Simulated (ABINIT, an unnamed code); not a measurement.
# Excitons of BaO (Fm-3m) on ever denser meshes, part 2 of 3

Wanted: excitons and ε₂ of BaO (Fm-3m), with cost.

ABINIT 10.8.3.22 (patched build) and the unnamed code; LDA and many-body steps on it, plane waves. Known limits of the many-body steps: not at the basis limit; no spin-orbit coupling; coarse k mesh; bindings not settled in the k mesh.

So far. Step 5 (Excitons): The lowest state lies at 2.439 eV, 0.669 eV under the direct gap. Step 6 (Triplet (no exchange term)): The lowest triplet lies at 2.433 eV; without spin-orbit coupling triplets are dark, so no spectrum is read.

The database entry behind the starting cell differs from later determinations by our own check (about 0.7 % short), so it need not match the best structure at ambient conditions.

## 7. Beyond Tamm-Dancoff

Level of this step: Bethe-Salpeter equation on LDA with a scissors shift, plane waves, norm-conserving pseudopotentials (ABINIT).

run.abi

```
acell 3*1.0 Angstrom
rprim 
  -0.000000000000 2.750000000000 2.750000000000
  2.750000000000 -0.000000000000 2.750000000000
  2.750000000000 2.750000000000 -0.000000000000
ntypat 2
znucl 56 8
natom 2
typat 1 2
xred 
  0.000000000000 0.000000000000 0.000000000000
  0.500000000000 0.500000000000 0.500000000000
pp_dirpath "pseudos"
pseudos "Ba.upf, O.upf"
ecut 36
ngkpt 4 4 4
nshiftk 1
shiftk 0 0 0
kptopt 1
chksymbreak 0
istwfk *1
occopt 1
irdwfk 1
optdriver 99
bs_calctype 1
mbpt_sciss 1.307 eV
bs_loband 6
nband 12
bs_exchange_term 1
bs_coulomb_term 11
bs_coupling 1
bs_algorithm 1
bs_freq_mesh 0 7 0.05 eV
zcut 0.15 eV
ecuteps 3.6
ecutwfn 18
inclvkb 2
irdscr 1
indata_prefix "in"
outdata_prefix "out"
tmpdata_prefix "tmp"
```

Command:

```
abinit run.abi > log
```

Numbers of over 12 decimals in the logs are rounded to 6 here.

The program printed:

```text
.Version 10.8.3.22 of ABINIT. v10.8.2 released Aug 2026.

 Symmetries : space group Fm -3 m (#225); Bravais cF (face-center cubic)
[... echo of the input left out ...]
== DATASET  1 ==================================================================
-   mpi_nproc: 1, omp_nthreads: -1 (-1 if OMP is not activated)

--- !DatasetInfo
iteration_state: {dtset: 1, }
dimensions: {natom: 2, nkpt: 8, mband: 12, nsppol: 1, nspinor: 1, nspden: 1, mpw: 1036, }
cutoff_energies: {ecut:  18.0, pawecutdg:  -1.0, }
electrons: {nelect:   1.60000000E+01, charge:   0.00000000E+00, occopt:   1.00000000E+00, tsmear:   1.00000000E-02, }

 Exciton: Calculation of dielectric properties by solving the Bethe-Salpeter equation
 in frequency domain and reciprocal space on a transitions basis set.
 Based on a program developed by L. Reining, V. Olevano, F. Sottile,
 S. Albrecht, and G. Onida. Incorporated in ABINIT by M. Giantomassi.

.Using double precision arithmetic ; gwpc =  8

[... cell and pseudopotentials left out ...]
--------------------------------------------------------------------------------

 ==== K-mesh for the wavefunctions ====
 Number of points in the irreducible wedge :     8
[... list of points left out ...]
 Together with 48 symmetry operations and time-reversal symmetry
 yields    64 points in the full Brillouin Zone.

 ==== Q-mesh for the screening function ====
 Number of points in the irreducible wedge :     8
[... list of points left out ...]
 Together with 48 symmetry operations and time-reversal symmetry
 yields    64 points in the full Brillouin Zone.

 vcoul_init : cutoff-mode = AUXILIARY_FUNCTION
 q-points for optical limit:   1
     1)      0.000010    0.000020    0.000030
 setmesh: FFT mesh size selected  =    24x   24x   24
[...]
q = (  0.000000  0.000000  0.955039) [r.l.u.]
 q = (  0.000000  0.827088  0.827088) [r.l.u.]
 q = (  0.827088  0.000000  0.827088) [r.l.u.]
 q = (  0.827088  0.827088  0.000000) [r.l.u.]
 Number of electrons calculated from density =   15.9906; Expected =   16.0000
 average of density, n =  0.056969
 r_s =    1.6122
 omega_plasma =   23.0237 [eV]

. Writing resonant excitonic Hamiltonian on file out_BSR; file size=   0.00 [Gb].
. Writing coupling excitonic Hamiltonian on file out_BSC; file size=   0.00 [Gb].
. Direct diagonalization of the full excitonic Hamiltonian, Matrix size= 1536
. Using LAPACK sequential version to solve FHv = ev with H positive definite.
 First excitonic eigenvalue:    2.44 [eV].
 Last  excitonic eigenvalue:   13.19 [eV].

 GW  direct gap       3.11  0.00 [eV]
 EXC direct gap       2.44  0.00 [eV]
 EXC binding energy   0.67  0.00 [eV]

 Excitonic eigenvalues up to the GW energy gap [eV]
769 (  2.44  0.00)
770 (  2.44  0.00)
771 (  2.45  0.00)
[...]
776 (  2.67  0.00)
777 (  2.67  0.00)

 Macroscopic dielectric function:
 omega [eV] <KS_RPA_nlf>  <GW_RPA_nlf>  <BSE>
   0.0000   3.4380   0.0000   2.9324   0.0000   3.2905  -0.0000
   0.0500   3.4384   0.0022   2.9326   0.0008   3.2907   0.0015
   0.1000   3.4394   0.0043   2.9330   0.0015   3.2914   0.0030
[...]
0.4000   3.4613   0.0182   2.9407   0.0063   3.3063   0.0121
   0.4500   3.4677   0.0207   2.9429   0.0071   3.3105   0.0137

 Writing KS-RPA macroscopic dielectric function without local fields to file: out_RPA_NLF_MDF
 Writing GW-RPA macroscopic dielectric function without local fields to file: out_GW_NLF_MDF
 Writing EXC Macroscopic dielectric function to file: out_EXC_MDF

== END DATASET(S) ==============================================================
================================================================================

 -outvars: echo values of variables after computation  --------
           etotal      0.0000000000E+00
            nband          12
             nkpt           8
          spgroup         225
 [... the other variables as echoed above ...]

 Calculation completed.
```

Numbers from this step:

```yaml
direct_gap_of_the_transition_levels: 3.108 eV
transitions_in_the_window: 768
lowest_state: 2.44 eV
binding_of_the_lowest_state_below_the_direct_gap: 0.6680 eV
coulomb_term_of_one_mesh_cell: 0.6770 eV
```

The binding is 0.99 times the screened Coulomb term of one mesh cell (0.68 eV), so it is not shown settled.

The lowest state lies at 2.440 eV, 0.668 eV under the direct gap.

## 8. RPA with local fields (no direct term)

run.abi: that of step 7 with these lines changed.

```diff
@@ -29,6 +29,6 @@
 bs_exchange_term 1
-bs_coulomb_term 11
-bs_coupling 1
-bs_algorithm 1
-bs_freq_mesh 0 7 0.05 eV
+bs_coulomb_term 0
+bs_coupling 0
+bs_algorithm 2
+bs_freq_mesh 0 9 0.05 eV
 zcut 0.15 eV
@@ -38,2 +38,4 @@
 irdscr 1
+bs_haydock_niter 300
+bs_haydock_tol -0.02 0
 indata_prefix "in"
```

Command:

```
abinit run.abi > log
```

The program printed:

```text
.Version 10.8.3.22 of ABINIT. v10.8.2 released Aug 2026.

 Symmetries : space group Fm -3 m (#225); Bravais cF (face-center cubic)
[... echo of the input left out ...]
== DATASET  1 ==================================================================
-   mpi_nproc: 1, omp_nthreads: -1 (-1 if OMP is not activated)

--- !DatasetInfo
iteration_state: {dtset: 1, }
dimensions: {natom: 2, nkpt: 8, mband: 12, nsppol: 1, nspinor: 1, nspden: 1, mpw: 1036, }
cutoff_energies: {ecut:  18.0, pawecutdg:  -1.0, }
[...]
0.0500   3.4384   0.0022   2.9326   0.0008   2.8908   0.0007
   0.1000   3.4394   0.0043   2.9330   0.0015   2.8911   0.0015
[...]
0.4000   3.4613   0.0182   2.9407   0.0063   2.8984   0.0059
   0.4500   3.4677   0.0207   2.9429   0.0071   2.9005   0.0067

== END DATASET(S) ==============================================================
================================================================================

 -outvars: echo values of variables after computation  --------
           etotal      0.0000000000E+00
            nband          12
             nkpt           8
          spgroup         225
 [... the other variables as echoed above ...]

 Calculation completed.
```

This step gave:

| Property | Result |
| --- | --- |
| direct gap of the transition levels | 3.108 eV |
| transitions in the window | 768 |

The ε₂ has structure finer than the step of the table below, so its rows give means over 0.5 eV, whole bins alone (the curve runs from 0 to 9 eV). Peaks (eV: height): BSE 3.35: 1.97, 4.60: 2.11, 5.20: 1.87, 5.75: 2.07, 6.90: 5.31, 8.55: 6.28; no electron-hole interaction 3.35: 2.07, 4.55: 2.32, 5.20: 2.02, 5.70: 2.37, 6.90: 6.09, 8.55: 6.41; Kohn-Sham, no shift 2.00: 2.06, 3.25: 2.32, 4.40: 2.38, 5.60: 6.09, 7.20: 6.45, 7.75: 6.56, 8.40: 4.8.

Mean over the three Cartesian directions of q; broadening 0.15 eV; transition window only. Limits: finite bands, cutoff and mesh; no spin-orbit coupling; coarse k mesh. Table of ε₂ by photon energy; means over each step:

| photon energy (eV) | BSE | no electron-hole interaction | Kohn-Sham, no shift |
| --- | --- | --- | --- |
| 0.5 | 0.00748 | 0.00795 | 0.0239 |
| 1.0 | 0.0161 | 0.0172 | 0.0645 |
| 1.5 | 0.0279 | 0.0298 | 0.230 |
| 2.0 | 0.0480 | 0.0515 | 1.32 |
| 2.5 | 0.0998 | 0.108 | 0.389 |
| 3.0 | 0.510 | 0.571 | 0.984 |
| 3.5 | 1.09 | 1.14 | 1.28 |
| 4.0 | 0.339 | 0.372 | 1.51 |
| 4.5 | 1.37 | 1.49 | 1.85 |
| 5.0 | 1.21 | 1.31 | 1.21 |
| 5.5 | 1.40 | 1.61 | 3.99 |
| 6.0 | 1.42 | 1.47 | 4.46 |
| 6.5 | 1.48 | 1.67 | 3.61 |
| 7.0 | 4.31 | 4.78 | 4.40 |
| 7.5 | 4.27 | 4.52 | 5.38 |
| 8.0 | 3.15 | 3.33 | 3.82 |
| 8.5 | 4.83 | 5.03 | 3.71 |

## 9. Dielectric constant by perturbation theory

This step: unnamed code; DFT, LDA, linear response to an electric field, plane waves, PAW.

The response to a uniform field gives ε∞, a yardstick for the screening that GW builds on its mesh.

input.yaml

```yaml
crystal:
  lattice:
    - [0.0, 2.75, 2.75]
    - [2.75, 0.0, 2.75]
    - [2.75, 2.75, 0.0]
  atoms:
    - { symbol: Ba, position: [0.0, 0.0, 0.0] }
    - { symbol: O, position: [0.5, 0.5, 0.5] }
kpoints:
  mp_grid: { grid: [6, 6, 6] }
hamiltonian:
  xc: lda
scf:
  occupations: { method: fixed }
dielectric: {}
```

Command:

```
dft run input.yaml --threads 1 --pin off --max-ram 1382MiB --backend cpu --events-out ev --progress --plain --runs-dir out
```

The program printed:

```text
Engine: dft, aarch64-unknown-linux-gnu
Pseudopotentials: kind: paw
Pseudopotential: Ba, paw, valence charge 10, recommended cutoff 420 eV (normal), Ba.paw
Pseudopotential: O, paw, valence charge 6, recommended cutoff 420 eV (normal), O.paw
Functional definition: SPW92
  exchange = slater_x
  correlation = pw_c
Crystal: 2 atoms, lattice volume = 41.594 Å³
[...]
site 0:
         2.75856    0.00000    0.00000
         0.00000    2.75856   -0.00000
         0.00000    0.00000    2.75856
    site 1:
        -2.75856   -0.00000   -0.00000
        -0.00000   -2.75856    0.00000
        -0.00000   -0.00000   -2.75856
  Z* charge neutrality: 2.586e-3 e pre-enforcement
  solved inside a basis spanned on kpoints, on 6×6×6 k-points, its susceptibility summed on 10×10×10: ε∞ is read to err by 1.2e-2, Z* by 1.3e-2 e (field_mesh: kpoints solves on kpoints); Z* is corrected for what the basis lacks
[key lines of the parts left out:]
SCF converged after 8 iterations
Free energy (F): -6337.587637 eV
Fermi energy:    8.487460 eV
```

Run time: 18 s. Hardware: 1 thread; peak memory 0.34 GiB.

The field response gives a mean ε∞ of 4.25, which the model screening below takes as its input.

## 10. Model screening

This step: ABINIT 10.8.3.22 (patched build); Bethe-Salpeter equation on LDA with a scissors shift, plane waves, norm-conserving pseudopotentials.

run.abi: that of step 8 with these lines changed.

```diff
@@ -29,3 +29,3 @@
 bs_exchange_term 1
-bs_coulomb_term 0
+bs_coulomb_term 21
 bs_coupling 0
@@ -37,3 +37,4 @@
 inclvkb 2
-irdscr 1
+mdf_epsinf 4.25
+irdden 1
 bs_haydock_niter 300
```

Command:

```
abinit run.abi > log
```

The program printed:

```text
.Version 10.8.3.22 of ABINIT. v10.8.2 released Aug 2026.

 Symmetries : space group Fm -3 m (#225); Bravais cF (face-center cubic)
[... echo of the input left out ...]
== DATASET  1 ==================================================================
-   mpi_nproc: 1, omp_nthreads: -1 (-1 if OMP is not activated)

--- !DatasetInfo
iteration_state: {dtset: 1, }
dimensions: {natom: 2, nkpt: 8, mband: 12, nsppol: 1, nspinor: 1, nspden: 1, mpw: 1036, }
cutoff_energies: {ecut:  18.0, pawecutdg:  -1.0, }
[...]
0.0500   3.4384   0.0022   2.9326   0.0008   3.3120   0.0015
   0.1000   3.4394   0.0043   2.9330   0.0015   3.3127   0.0029
[...]
0.4000   3.4613   0.0182   2.9407   0.0063   3.3274   0.0120
   0.4500   3.4677   0.0207   2.9429   0.0071   3.3317   0.0136

== END DATASET(S) ==============================================================
================================================================================

 -outvars: echo values of variables after computation  --------
           etotal      0.0000000000E+00
            nband          12
             nkpt           8
          spgroup         225
 [... the other variables as echoed above ...]

 Calculation completed.
```

This step gave:

| Property | Result |
| --- | --- |
| direct gap of the transition levels | 3.108 eV |
| transitions in the window | 768 |
| Coulomb term of one mesh cell | 0.6942 eV |

## 11. Empty states on the mesh, 6×6×6 mesh, 22 bands

This step: DFT, LDA, plane waves, norm-conserving pseudopotentials.

run.abi

```
acell 3*1.0 Angstrom
rprim 
  -0.000000000000 2.750000000000 2.750000000000
  2.750000000000 -0.000000000000 2.750000000000
  2.750000000000 2.750000000000 -0.000000000000
ntypat 2
znucl 56 8
natom 2
typat 1 2
xred 
  0.000000000000 0.000000000000 0.000000000000
  0.500000000000 0.500000000000 0.500000000000
pp_dirpath "pseudos"
pseudos "Ba.upf, O.upf"
ecut 36
ngkpt 6 6 6
nshiftk 1
shiftk 0.11 0.21 0.31
kptopt 3
chksymbreak 0
iscf -2
irdden 1
istwfk *1
nband 22
nbdbuf 4
tolwfr 1e-09
nstep 60
prtvol 0
indata_prefix "in"
outdata_prefix "out"
tmpdata_prefix "tmp"
```

Command:

```
abinit run.abi > log
```

The program printed:

```text
.Version 10.8.3.22 of ABINIT. v10.8.2 released Aug 2026.

 Symmetries : space group Fm -3 m (#225); Bravais cF (face-center cubic)
[... echo of the input left out ...]
== DATASET  1 ==================================================================
-   mpi_nproc: 1, omp_nthreads: -1 (-1 if OMP is not activated)

--- !DatasetInfo
iteration_state: {dtset: 1, }
dimensions: {natom: 2, nkpt: 216, mband: 22, nsppol: 1, nspinor: 1, nspden: 1, mpw: 2912, }
cutoff_energies: {ecut:  36.0, pawecutdg:  -1.0, }
[...]
-0.74895   -0.34156   -0.17582   -0.17566   -0.17523    0.18058    0.18270    0.18338
   0.32936    0.36837    0.37220    0.37303    0.45893    0.46065    0.54492    0.85741
   0.85993    0.86067    1.05799    1.06311    1.07950    1.11625
 prteigrs : prtvol=0 or 1, do not print more k-points.

== END DATASET(S) ==============================================================
================================================================================

 -outvars: echo values of variables after computation  --------
            nband          22
             nkpt         216
          spgroup         225
 [... the other variables as echoed above ...]

 Calculation completed.
```

This step gave:

```yaml
gap: 1.846 eV
k_of_the_valence_top: -0.4817, -0.465, 0.0517
k_of_the_conduction_bottom: 0.0183, -0.465, -0.4483
least_direct_gap: 1.890 eV
k_points_computed: 216
lowest_point_of_the_top_converged_band_above_the_valence_top: 15.06 eV
```

On this mesh the gap is 1.846 eV.

## 12. Denser, shifted k mesh (6×6×6)

This step: Bethe-Salpeter equation on LDA with a scissors shift, plane waves, norm-conserving pseudopotentials.

run.abi: that of step 11 with these lines changed.

```diff
@@ -20,10 +20,23 @@
 chksymbreak 0
-iscf -2
+istwfk *1
+occopt 1
+irdwfk 1
+optdriver 99
+bs_calctype 1
+mbpt_sciss 1.307 eV
+bs_loband 6
+nband 12
+bs_exchange_term 1
+bs_coulomb_term 21
+bs_coupling 0
+bs_algorithm 2
+bs_freq_mesh 0 9 0.05 eV
+zcut 0.15 eV
+ecuteps 3
+ecutwfn 18
+inclvkb 2
+mdf_epsinf 4.25
 irdden 1
-istwfk *1
-nband 22
-nbdbuf 4
-tolwfr 1e-09
-nstep 60
-prtvol 0
+bs_haydock_niter 300
+bs_haydock_tol -0.02 0
 indata_prefix "in"
```

Command:

```
abinit run.abi > log
```

The program printed:

```text
.Version 10.8.3.22 of ABINIT. v10.8.2 released Aug 2026.

 Symmetries : space group Fm -3 m (#225); Bravais cF (face-center cubic)
[... echo of the input left out ...]
== DATASET  1 ==================================================================
-   mpi_nproc: 1, omp_nthreads: -1 (-1 if OMP is not activated)

--- !DatasetInfo
iteration_state: {dtset: 1, }
dimensions: {natom: 2, nkpt: 216, mband: 12, nsppol: 1, nspinor: 1, nspden: 1, mpw: 1036, }
cutoff_energies: {ecut:  18.0, pawecutdg:  -1.0, }
[...]
0.0500   3.2519   0.0015   2.8202   0.0006   3.2340   0.0012
   0.1000   3.2526   0.0029   2.8205   0.0012   3.2346   0.0024
[...]
0.4000   3.2673   0.0120   2.8266   0.0050   3.2469   0.0099
   0.4500   3.2715   0.0136   2.8284   0.0056   3.2504   0.0112

== END DATASET(S) ==============================================================
================================================================================

 -outvars: echo values of variables after computation  --------
           etotal      0.0000000000E+00
            nband          12
             nkpt         216
          spgroup         225
 [... the other variables as echoed above ...]

 Calculation completed.
```

Numbers from this step:

| Item | Value |
| --- | --- |
| direct gap of the transition levels | 3.196 eV |
| transitions in the window | 2592 |
| Coulomb term of one mesh cell | 0.4628 eV |

Mean over the three Cartesian directions of q; broadening 0.15 eV; transition window only. Limits: finite bands, cutoff and mesh; no spin-orbit coupling; exciton not shown settled in the k mesh. ε₂ against photon energy; read off at these points:

| photon energy (eV) | BSE | no electron-hole interaction | Kohn-Sham, no shift |
| --- | --- | --- | --- |
| 0.000 | 0 | 0 | 0 |
| 0.250 | 0.00617 | 0.0031 | 0.00733 |
| 0.500 | 0.0125 | 0.00627 | 0.0152 |
| 0.750 | 0.0196 | 0.00963 | 0.0244 |
| 1.000 | 0.0276 | 0.0132 | 0.036 |
| 1.250 | 0.0372 | 0.0173 | 0.0527 |
| 1.500 | 0.0496 | 0.0220 | 0.0815 |
| 1.750 | 0.0667 | 0.0276 | 0.152 |
| 2.000 | 0.0930 | 0.0347 | 0.457 |
| 2.250 | 0.140 | 0.0442 | 0.537 |
| 2.500 | 0.253 | 0.0581 | 0.635 |
| 2.750 | 0.709 | 0.082 | 1.09 |
| 3.000 | 1.44 | 0.136 | 0.926 |
| 3.250 | 1.20 | 0.348 | 0.783 |
| 3.450 | 1.77 | 0.660 | 0.830 |
| 3.500 | 1.77 | 0.613 | 0.888 |
| 3.750 | 1.32 | 0.590 | 1.28 |
| 4.000 | 0.974 | 1.01 | 1.61 |
| 4.250 | 1.20 | 1.01 | 1.47 |
| 4.500 | 1.88 | 0.777 | 1.38 |
| 4.750 | 2.64 | 0.827 | 2.01 |
| 4.800 | 2.81 | 0.883 | 2.06 |
| 5.000 | 2.31 | 1.22 | 2.51 |
| 5.250 | 2.39 | 1.57 | 2.48 |
| 5.500 | 4.71 | 1.46 | 2.37 |
| 5.750 | 4.30 | 1.36 | 2.75 |
| 6.000 | 3.60 | 1.94 | 3.85 |
| 6.250 | 3.45 | 2.32 | 4.81 |
| 6.500 | 5.34 | 2.61 | 4.42 |
| 6.700 | 6.55 | 2.28 | 4.17 |
| 6.750 | 6.48 | 2.31 | 4.25 |
| 7.000 | 4.59 | 2.63 | 4.74 |
| 7.250 | 3.59 | 3.54 | 4.66 |
| 7.500 | 3.38 | 4.71 | 4.72 |
| 7.700 | 3.70 | 4.69 | 5.87 |
| 7.750 | 3.61 | 4.58 | 5.86 |
| 8.000 | 3.29 | 4.16 | 4.37 |
| 8.250 | 3.31 | 4.65 | 3.68 |
| 8.500 | 2.93 | 4.82 | 3.03 |
| 8.750 | 2.03 | 4.51 | 2.50 |
| 9.000 | 1.99 | 5.85 | 2.73 |

## 13. Empty states on the mesh, 8×8×8 mesh, 22 bands

This step: DFT, LDA, plane waves, norm-conserving pseudopotentials.

run.abi

```
acell 3*1.0 Angstrom
rprim 
  -0.000000000000 2.750000000000 2.750000000000
  2.750000000000 -0.000000000000 2.750000000000
  2.750000000000 2.750000000000 -0.000000000000
ntypat 2
znucl 56 8
natom 2
typat 1 2
xred 
  0.000000000000 0.000000000000 0.000000000000
  0.500000000000 0.500000000000 0.500000000000
pp_dirpath "pseudos"
pseudos "Ba.upf, O.upf"
ecut 36
ngkpt 8 8 8
nshiftk 1
shiftk 0.11 0.21 0.31
kptopt 3
chksymbreak 0
iscf -2
irdden 1
istwfk *1
nband 22
nbdbuf 4
tolwfr 1e-09
nstep 60
prtvol 0
indata_prefix "in"
outdata_prefix "out"
tmpdata_prefix "tmp"
```

Command:

```
abinit run.abi > log
```

The program printed:

```text
.Version 10.8.3.22 of ABINIT. v10.8.2 released Aug 2026.

 Symmetries : space group Fm -3 m (#225); Bravais cF (face-center cubic)
[... echo of the input left out ...]
== DATASET  1 ==================================================================
-   mpi_nproc: 1, omp_nthreads: -1 (-1 if OMP is not activated)

--- !DatasetInfo
iteration_state: {dtset: 1, }
dimensions: {natom: 2, nkpt: 512, mband: 22, nsppol: 1, nspinor: 1, nspden: 1, mpw: 2912, }
cutoff_energies: {ecut:  36.0, pawecutdg:  -1.0, }
[...]
-0.74903   -0.34130   -0.17566   -0.17557   -0.17533    0.18183    0.18304    0.18343
   0.32791    0.36936    0.37154    0.37200    0.45844    0.45941    0.54271    0.85860
   0.86002    0.86044    1.06760    1.07056    1.08141    1.11748
 prteigrs : prtvol=0 or 1, do not print more k-points.

== END DATASET(S) ==============================================================
================================================================================

 -outvars: echo values of variables after computation  --------
            nband          22
             nkpt         512
          spgroup         225
 [... the other variables as echoed above ...]

 Calculation completed.
```

Numbers from this step:

```yaml
gap: 1.826 eV
k_of_the_valence_top: -0.4862, -0.4737, 0.0388
k_of_the_conduction_bottom: 0.0138, -0.4737, -0.4612
least_direct_gap: 1.851 eV
k_points_computed: 512
lowest_point_of_the_top_converged_band_above_the_valence_top: 15.00 eV
```

On this mesh the gap is 1.826 eV.

(Continued in part 3 of 3.)

[Paths, hosts, dates, memory and timing lines, banners, echoed tables and standing remarks are left out of the program output.]

[Logs are printed without paths, hosts, clocks, repeated set-up lines and the standing remarks that a program may print on its own settings, such as how far it seeks lower states.]

[Runs of the session that timed out or met a known fault of the program may be left out.]

[Hosts, paths, dates, database ids (printed as entryN), source tags and the programs' standing remarks are cut or masked in the printed files.]

[G0W0 gaps are taken among the corrected bands and points alone; a level outside them can change the order at an edge.]

[Where the unnamed code stands beside ABINIT at settings called matched, ABINIT's density can come from a denser mesh and the files from another edition; pairs whose starting gaps differed by over 0.03 eV were left out, so agreement reads better than it is.]
